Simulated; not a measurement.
## Bands, cutoff and cost in G0W0 for As2S3 (layers cut from the bulk crystal)

Wanted: a G0W0 gap for As2S3 (layers cut from the bulk crystal) that is converged in bands and cutoff, or an estimate of the limit.

Calculated with an electronic-structure code; G0W0 on PBE, plane waves, PAW; PAW set soft_1.

## Step 1: The starting structure

The cell holds 10 atoms: 6 S and 4 As. Cell: a = 11.400 Å, b = 4.238 Å, c = 28.500 Å, α = 90.0°, β = 90.0°, γ = 90.0°. It derives from As2S3. Vacuum lies along c.

The structure was relaxed with PBE-D3(BJ). The runs that relaxed it are not among those shown. The Coulomb interaction is cut off across the vacuum.

## Step 2: 463 empty bands, screening to 28 eV

Now the one-shot GW correction: screening in the RPA, then the self-energy of the levels asked for. This step takes PAW set soft_1 files.

Input file input.yaml:

```yaml
crystal:
  lattice:
    - [11.3996510795, -0.0691306813, 0.0]
    - [0.0245400751, 4.2379591174, 0.0]
    - [0.0, 0.0, 28.5]
  atoms:
    - { symbol: S, position: [0.841108128, 0.4887021618, 0.4532245539] }
    - { symbol: S, position: [0.4079922108, 0.4887692093, 0.4531741895] }
    - { symbol: As, position: [0.9832958813, 0.1356161362, 0.4763488032] }
    - { symbol: As, position: [0.2657356558, 0.1356790648, 0.4763137362] }
    - { symbol: S, position: [0.624558124, 0.9506034279, 0.4891016343] }
    - { symbol: S, position: [0.124558124, 0.4506034279, 0.5108983657] }
    - { symbol: As, position: [0.7657356558, 0.6356790648, 0.5236862638] }
    - { symbol: As, position: [0.4832958813, 0.6356161362, 0.5236511968] }
    - { symbol: S, position: [0.9079922108, 0.9887692093, 0.5468258105] }
    - { symbol: S, position: [0.341108128, 0.9887021618, 0.5467754461] }
  periodic: [true, true, false]
kpoints:
  mp_grid: { grid: [2, 4, 1] }
hamiltonian:
  xc: pbe
  pseudopotentials: { kind: paw, paw: { folder: soft_1 } }
scf:
  occupations: { method: fixed }
gw:
  n_empty_bands: 463
  ecut_chi: 28
  qp_bands: [v3, c3]
  qp_kpoints: band_edges
  screening: { model: contour_deformation }
```

Launch:

```console
$ dft run input.yaml --threads 8 --pin off --max-ram 17510MiB --backend cpu --events-out ev --progress --plain --runs-dir out
```

Numbers of over 12 decimals in the logs are rounded to 6 here.

The log of the run:

```text
Engine: dft, x86_64-unknown-linux-gnu
Pseudopotentials: kind: paw
Pseudopotential: S, paw, valence charge 6, recommended cutoff 420 eV (normal), soft_1/S.paw
Pseudopotential: As, paw, valence charge 15, recommended cutoff 420 eV (normal), soft_1/As.paw
Functional definition: PBE
  parameter kappa = 0.804
  parameter beta = 0.066725
  exchange = pbe_x(kappa = kappa, mu = beta*pi^2/3)
  correlation = pbe_c(beta = beta)
Crystal: 10 atoms, lattice volume = 1376.919 Å³
Basis set: ecut = 420 eV, 26895 PW (Γ)
Bands: 58, of which v1, the nominal top of the filled ones, is band 48 counted from 1 (47 counted from 0)
Symmetry: 2 space group operations
Space group: Pc (ITA 7), of the structure as read, at distance tolerance 1.1e-4 Å
k-points: 6 of 8 (time reversal used)
Non-local potential: S, projectors of the file, l = 0: 2, l = 1: 2, l = 2: 1
Non-local potential: As, projectors of the file, l = 0: 2, l = 1: 2, l = 2: 3, l = 3: 1
PAW form: soft (Blöchl's): semilocal exchange-correlation on the pseudo side does not see the compensation charge
PAW one-centre angular grid: S, 110 points (default); XC on 64 Gauss nodes
PAW one-centre angular grid: As, 590 points (default); XC on 64 Gauss nodes
Initial density: superposition of atomic densities (neutral atoms: chi_scale 0, normalization atom)
Initial wavefunctions: pseudopotential atomic-orbital guess
Functional: x = pbe(κ = 0.804, μ = 0.219515), c = pbe(β = 0.066725)
SCF iter   1: F=—  HF=-24839.558816 eV  |F-HF|=—  |Δ(HF+E_count)|=         —  Δρ=1.67e-2  dr2=5.54e0  ethr=3.10e-3  ⟨swp⟩=7.5  Hψ=1528  notcnv=0  defer=47
preconditioner: auto → Resta (q_TF=auto, 1.750 Å⁻¹)  ε∞=1.6  [insulator: Δε(μ)=2.569 eV  Ē_g=9.293 eV  n_scr=126 (ndim 8)  ℏωp=7.5 eV  f_vac=0.784  ε∞_Penn≈1.6  vacuum switching on, ρ_ref=6.3e-3 e/Å³]
SCF iter   2: F=—  HF=-24838.387949 eV  |F-HF|=—  |Δ(HF+E_count)|=    1.17e0  Δρ=8.15e-3  dr2=1.04e0  ethr=3.10e-3  ⟨swp⟩=4.0  Hψ=663  notcnv=0  defer=46
SCF iter   3: F=—  HF=-24838.193645 eV  |F-HF|=—  |Δ(HF+E_count)|=   1.94e-1  Δρ=4.08e-3  dr2=1.64e-1  ethr=1.08e-3  ⟨swp⟩=3.3  Hψ=563  notcnv=0  defer=48
SCF iter   4: F=—  HF=-24838.182511 eV  |F-HF|=—  |Δ(HF+E_count)|=   1.11e-2  Δρ=1.19e-3  dr2=1.34e-2  ethr=1.70e-4  ⟨swp⟩=2.7  Hψ=550  notcnv=0  defer=48
SCF iter   5: F=—  HF=-24838.183392 eV  |F-HF|=—  |Δ(HF+E_count)|=   8.81e-4  Δρ=2.79e-4  dr2=1.72e-3  ethr=1.40e-5  ⟨swp⟩=3.8  Hψ=765  notcnv=0  defer=48
SCF iter   6: F=—  HF=-24838.183060 eV  |F-HF|=—  |Δ(HF+E_count)|=   3.32e-4  Δρ=8.60e-5  dr2=1.04e-4  ethr=1.79e-6  ⟨swp⟩=3.0  Hψ=633  notcnv=0  defer=48
SCF iter   7: F=—  HF=-24838.183053 eV  |F-HF|=—  |Δ(HF+E_count)|=   6.75e-6  Δρ=3.26e-5  dr2=1.48e-5  ethr=1.09e-7  ⟨swp⟩=2.7  Hψ=674  notcnv=0  defer=48
SCF iter   8: F=—  HF=-24838.183053 eV  |F-HF|=—  |Δ(HF+E_count)|=   1.18e-7  Δρ=8.74e-6  dr2=9.75e-7  ethr=1.54e-8  ⟨swp⟩=3.2  Hψ=771  notcnv=0  defer=48
SCF iter   9: F=-24838.183054 eV  HF=-24838.183054 eV  |F-HF|=6.48e-10  |Δ(HF+E_count)|=   3.70e-7  Δρ=2.13e-6  dr2=8.66e-8  ethr=1.04e-10  ⟨swp⟩=18.5  Hψ=1999  notcnv=0
SCF 1 converged in 9 iterations: F = -24838.183054 eV  dr2 = 8.66e-8
  greatest PAW one-centre occupation: 0.999 electrons in one spin orbital (limit 2), on the As atom at site 7 (counted from 0), in its partial waves of l = 2
NSCF: frozen V_eff on 6 k-points
G₀W₀ screening: q 1/6
[... further progress lines ...]
NSCF: frozen V_eff on 1 k-points
SCF converged after 9 iterations
Free energy (F): -24838.183054 eV
Harris-Foulkes:  -24838.183054 eV  (|F-HF|=6.48e-10)
Internal energy: -24838.183054 eV  (E = F + TS)
E sigma→0 (E₀):  -24838.183054 eV
Fermi energy:    -5.811049 eV
--- Per-component energies (eV) ---
  E_band       = -2286.972329
  E_kinetic    = 1010.214753
  E_local      = -113668.407607  (includes V_loc(G=0)·N_el)
  E_nonlocal   = -1360.285147
  E_hartree    = 56511.700626
  E_xc         = -808.113681
  E_vxc        = -781.396936  (∫ρ·V_xc dr)
  E_paw        = -11706.544262  (= ΣΔE_a)
  E_vpaw       = -510.495570  (= ΣTr[D̂ρ^β])
  E_aug_tail   = -0.000028  (compensation charges beyond the density's cutoff)
  E_ewald      = 45183.252292
  E_smearing   = -0.000000  (= −TS)
  E_closure    = -0.000000  (closes the sum)
  Σ components = -24838.183054   (vs F -24838.183054, Δ=0.00e0)
--- Band table (eV; the first three rows and the last of 6) ---
  k-point 0: bands = [... 44 lower, -6.4092, -6.3128, -6.1730, -6.0496, -3.7772, -3.2880, -3.0577, -3.0404, ... 6 higher]
  k-point 1: bands = [... 44 lower, -6.3611, -6.2816, -6.2498, -5.8110, -3.4471, -3.3354, -2.7531, -2.5715, ... 6 higher]
  k-point 2: bands = [... 44 lower, -6.4350, -6.4350, -6.2850, -6.2850, -2.8500, -2.8500, -1.9896, -1.9896, ... 6 higher]
  k-point 5: bands = [... 44 lower, -6.3597, -6.3594, -5.8715, -5.8689, -2.8787, -2.8774, -2.4056, -2.4054, ... 6 higher]
--- G₀W₀: contour deformation, 6 samples at zero and on the imaginary axis and 1 off it, 8 q-points, 463 empty bands' worth ---
  eigenvalues of the whole cell's RPA ε∞ on this k-mesh (on a slab, of 1 + 4πα/V) = 1.1341, 2.1292, 2.3313; static W/v taken at q = 0 is 0.639090
  bands read: the sum over 511 bands ends inside a degenerate multiplet in 2 slots, whose members it reads at an even weight; the widest, k=2: bands 511 to 512 (counted from 1) at 1/2 each
  gw.qp_kpoints: band_edges: 6 of 6 stored k-points solved, in 1 pass; an edge of the gap read off the rows below is read off those points alone
    ik  band        ε_KS         Σx   Σc(E_QP)       V_xc       Z   E_QP_lin       E_QP  E_QP is
     0    46     -6.3128   -17.7252     2.1534   -15.3234  0.7404    -6.5628    -6.5612  root
     0    47     -6.1730   -17.5588     2.6136   -14.5638  0.7296    -6.5588    -6.5545  root
     0    48     -6.0496   -17.0931     2.1858   -14.5708  0.7413    -6.3891    -6.3861  root
     0    49     -3.7772    -7.9700    -2.8528   -11.8862  0.7730    -2.6831    -2.7137  root
     0    50     -3.2880    -9.0956    -2.8731   -13.0626  0.7672    -2.1628    -2.1941  root
     0    51     -3.0577    -9.9637    -2.9101   -14.1216  0.7623    -1.7642    -1.8098  root
     1    46     -6.2816   -17.8925     2.6737   -14.8806  0.7295    -6.6231    -6.6198  root
     1    47     -6.2498   -17.7031     2.3665   -15.0258  0.7356    -6.5632    -6.5606  root
     1    48     -5.8110   -17.7033     2.1758   -15.2701  0.7430    -6.0700    -6.0684  root
     1    49     -3.4471    -8.2667    -2.9316   -12.3259  0.7694    -2.2825    -2.3195  root
     1    50     -3.3354    -9.7058    -2.9794   -13.9149  0.7687    -2.0642    -2.1056  root
     1    51     -2.7531    -8.7559    -3.1406   -13.0772  0.7620    -1.5267    -1.5723  root
     2    46     -6.4350   -17.2281     2.3935   -14.4623  0.7326    -6.8113    -6.8072  root
     2    47     -6.2850   -17.2999     2.4005   -14.5275  0.7333    -6.6608    -6.6568  root
     2    48     -6.2850   -17.2999     2.4005   -14.5275  0.7333    -6.6608    -6.6568  root
     2    49     -2.8500    -9.5456    -3.0251   -13.8302  0.7607    -1.5392    -1.5905  root
     2    50     -2.8500    -9.5456    -3.0251   -13.8302  0.7607    -1.5392    -1.5905  root
     2    51     -1.9896    -9.2561    -3.1991   -13.6625  0.7504    -0.7269    -0.7823  root
     3    46     -6.4497   -17.6279     2.6291   -14.6141  0.7282    -6.8388    -6.8343  root
     3    47     -5.9788   -17.4934     2.2907   -14.8916  0.7393    -6.2925    -6.2899  root
     3    48     -5.9788   -17.4934     2.2907   -14.8916  0.7393    -6.2925    -6.2899  root
     3    49     -3.4758    -8.0624    -2.9456   -12.1057  0.7699    -2.3431    -2.3780  root
     3    50     -3.4758    -8.0624    -2.9456   -12.1057  0.7699    -2.3431    -2.3780  root
     3    51     -3.1622    -9.3385    -2.9787   -13.5028  0.7651    -1.9371    -1.9765  root
[...]
4    50     -3.1513    -8.6406    -3.0347   -12.8658  0.7651    -1.9169    -1.9608  root
     4    51     -2.5933    -9.6061    -3.1059   -13.9428  0.7568    -1.3129    -1.3625  root
     5    46     -6.3594   -17.6669     2.3300   -15.0518  0.7376    -6.6466    -6.6445  root
     5    47     -5.8715   -17.7352     2.2387   -15.2215  0.7423    -6.1483    -6.1465  root
     5    48     -5.8689   -17.7359     2.2375   -15.2240  0.7423    -6.1451    -6.1433  root
     5    49     -2.8787   -10.0753    -3.0918   -14.4810  0.7630    -1.5113    -1.5647  root
     5    50     -2.8774   -10.0757    -3.0925   -14.4817  0.7630    -1.5105    -1.5639  root
     5    51     -2.4056    -8.4064    -3.2143   -12.8059  0.7556    -1.1703    -1.2205  root
```

It took 5.3 min on 8 threads of AMD EPYC 7B13 (Zen 3), shared host; peak memory 15 GiB; 39 min of CPU time.

Numbers from this step:

* bands summed: 511
* plane waves in the screening matrix: 455
* q-points in the mesh: 8
* G0W0 gap on the mesh: 3.355 eV
* k of the valence top: 0, 0.25, 0
* k of the conduction bottom: 0, 0, 0
* starting gap on the mesh: 2.034 eV
* Z at the valence top: 0.7430
* Z at the conduction bottom: 0.7730
* least direct G0W0 gap on the computed points: 3.672 eV

The gap on the mesh goes from 2.03 eV to 3.35 eV, a correction of +1.32 eV. Between the two edge states, bare exchange in place of the xc potential would open the gap by 6.35 eV, and correlation takes back 5.03 eV.

## Step 3: 1105 empty bands, screening to 50 eV

Bands and screening cutoff are moved together, since each hides the error of the other.

input.yaml, as its differences from that of step 2:

```diff
@@ -24,5 +24,6 @@
   occupations: { method: fixed }
+  convergence: { dr2_threshold: 1.0e-10 }
 gw:
-  n_empty_bands: 463
-  ecut_chi: 28
+  n_empty_bands: 1105
+  ecut_chi: 50.0
   qp_bands: [v3, c3]
```

The log of the run:

```text
[...]
Crystal: 10 atoms, lattice volume = 1376.919 Å³
Basis set: ecut = 420 eV, 26895 PW (Γ)
Bands: 58, of which v1, the nominal top of the filled ones, is band 48 counted from 1 (47 counted from 0)
[... 1 set-up line as in the run before ...]
[...]
k-points: 6 of 8 (time reversal used)
[...]
SCF iter   1: F=—  HF=-24839.558816 eV  |F-HF|=—  |Δ(HF+E_count)|=         —  Δρ=1.67e-2  dr2=5.54e0  ethr=3.10e-3  ⟨swp⟩=7.5  Hψ=1528  notcnv=0  defer=47
[...]
SCF iter  13: F=-24838.183054 eV  HF=-24838.183054 eV  |F-HF|=1.93e-10  |Δ(HF+E_count)|=  8.37e-11  Δρ=3.35e-8  dr2=2.60e-11  ethr=1.00e-12  ⟨swp⟩=19.2  Hψ=1588  notcnv=0
SCF 1 converged in 13 iterations: F = -24838.183054 eV  dr2 = 2.60e-11
[...]
NSCF: frozen V_eff on 6 k-points
WARN: eigensolver did not converge (k=5): 2 band(s) unlocked after 6 eigensolves, warm-restarted (20 sweeps on the last) at ethr=1.32e-11 eV (storage-precision floor; scheduled 1.00e-12 eV) (lowest unlocked band 1156, counted from 0; max residual 7.98e-5 eV among the unlocked bands, 7.98e-5 eV over every band; other slots of this pass that fall short are told together in one closing line; warning suppressed until the next SCF loop or pass starts)
G₀W₀ screening: q 1/6
[... further progress lines ...]
[...]
SCF converged after 13 iterations
Free energy (F): -24838.183054 eV
[...]
Internal energy: -24838.183054 eV  (E = F + TS)
E sigma→0 (E₀):  -24838.183054 eV
Fermi energy:    -5.810982 eV
[...]
--- Band table (eV; the first three rows and the last of 6) ---
[...]
0    46     -6.3128   -17.7252     1.9172   -15.3234  0.7321    -6.8037    -6.7974  root
     0    47     -6.1730   -17.5588     2.3992   -14.5637  0.7220    -6.7797    -6.7688  root
     0    48     -6.0496   -17.0931     1.9522   -14.5708  0.7333    -6.6284    -6.6195  root
     0    49     -3.7772    -7.9700    -3.0252   -11.8862  0.7675    -2.8662    -2.8861  root
     0    50     -3.2880    -9.0956    -3.0893   -13.0626  0.7610    -2.3917    -2.4102  root
     0    51     -3.0576    -9.9637    -3.1462   -14.1216  0.7549    -2.0186    -2.0459  root
     1    46     -6.2815   -17.8925     2.4582   -14.8806  0.7211    -6.8444    -6.8352  root
     1    47     -6.2498   -17.7031     2.1362   -15.0258  0.7273    -6.7991    -6.7908  root
[...]
4    48     -6.0523   -17.4870     2.0973   -14.8438  0.7296    -6.6065    -6.5983  root
     4    49     -3.1516    -8.6419    -3.2333   -12.8672  0.7592    -2.1316    -2.1596  root
     4    50     -3.1513    -8.6406    -3.2333   -12.8659  0.7592    -2.1313    -2.1594  root
     4    51     -2.5932    -9.6061    -3.3443   -13.9427  0.7497    -1.5717    -1.6008  root
     5    46     -6.3593   -17.6668     2.1041   -15.0517  0.7291    -6.8775    -6.8703  root *
     5    47     -5.8714   -17.7351     1.9991   -15.2215  0.7340    -6.3928    -6.3860  root *
     5    48     -5.8688   -17.7359     1.9979   -15.2240  0.7340    -6.3896    -6.3828  root *
     5    49     -2.8786   -10.0753    -3.3341   -14.4810  0.7556    -1.7749    -1.8071  root *
     5    50     -2.8773   -10.0757    -3.3343   -14.4817  0.7556    -1.7735    -1.8056  root *
     5    51     -2.4056    -8.4064    -3.4235   -12.8059  0.7499    -1.3973    -1.4296  root *
```

Wall time 17 min (8 threads); peak memory 12 GiB; 2.1 h of CPU time.

Numbers from this step:

| Item | Value |
| --- | --- |
| bands summed | 1153 |
| plane waves in the screening matrix | 1117 |
| q-points in the mesh | 8 |
| G0W0 gap on the mesh | 3.424 eV |
| k of the valence top | 0, 0.25, 0 |
| k of the conduction bottom | 0, 0, 0 |
| starting gap on the mesh | 2.034 eV |
| Z at the valence top | 0.7346 |
| Z at the conduction bottom | 0.7675 |
| least direct G0W0 gap on the computed points | 3.733 eV |

Against the run with 2×4×1 mesh, 463 empty bands, screening to 28 eV, PAW set soft_1 files, the gap moves by +0.07 eV.

## Step 4: Side by side

Times are wall times on 8 threads of AMD EPYC 7B13 (Zen 3), shared host, good to a factor of about two.

| mesh | files | frequency | bands summed | cutoff (eV) | start (eV) | G0W0 (eV) | time | host memory (GiB) |
| --- | --- | --- | --- | --- | --- | --- | --- | --- |
| 2×4×1 | PAW set soft_1 | contour deformation | 511 | 28 | 2.034 | 3.355 | 5.3 min | 15 |
| 2×4×1 | PAW set soft_1 | contour deformation | 1153 | 50 | 2.034 | 3.424 | 17 min | 12 |

How the two edges are built up, in eV (the quasiparticle level is the starting level plus Σx plus Σc less Vxc):

| run | edge | start | Σx | Σc | Vxc | Z | QP |
| --- | --- | --- | --- | --- | --- | --- | --- |
| 511 bands | valence top | -5.81 | -17.70 | 2.18 | -15.27 | 0.74 | -6.07 |
| 511 bands | conduction bottom | -3.78 | -7.97 | -2.85 | -11.89 | 0.77 | -2.71 |
| 1153 bands | valence top | -5.81 | -17.70 | 1.93 | -15.27 | 0.73 | -6.31 |
| 1153 bands | conduction bottom | -3.78 | -7.97 | -3.03 | -11.89 | 0.77 | -2.89 |

## Step 5: Outcome

```json
{
  "511 bands, 28 eV": "3.355 eV",
  "1153 bands, 50 eV": "3.424 eV",
  "estimated limit in bands and cutoff": "3.48 eV",
  "mesh and start": "2×4×1, PBE"
}
```

What this shows: A line in one over the bands through the two rungs gives 3.48 eV, +0.05 eV from the top rung; with two points alone it is an unchecked estimate. The rungs stand 0.12 eV (511 bands) and 0.05 eV (1153 bands) from it. From 511 to 1153 bands the gap moves by +0.07 eV while the time grows 3.2-fold. Σc changes by −0.24 eV at the valence top and −0.17 eV at the conduction bottom, so the levels themselves move more than the gap between them. The mesh in the plane is coarse for a sheet; gap and any exciton binding can still move on denser ones. The many-body steps are scalar-relativistic: spin-orbit coupling is not in them.

[Paths, hosts, dates, memory and timing lines, banners, echoed tables and standing remarks are left out of the program output.]

[Logs are printed without paths, hosts, clocks, repeated set-up lines and the standing remarks that a program may print on its own settings, such as how far it seeks lower states.]

[Runs of the session that timed out or met a known fault of the program may be left out.]

[Cells called generated may have been cut or substituted from an entry of the Crystallography Open Database or the Materials Project.]

[Hosts, paths, dates, database ids (printed as entryN), source tags and the programs' standing remarks are cut or masked in the printed files.]
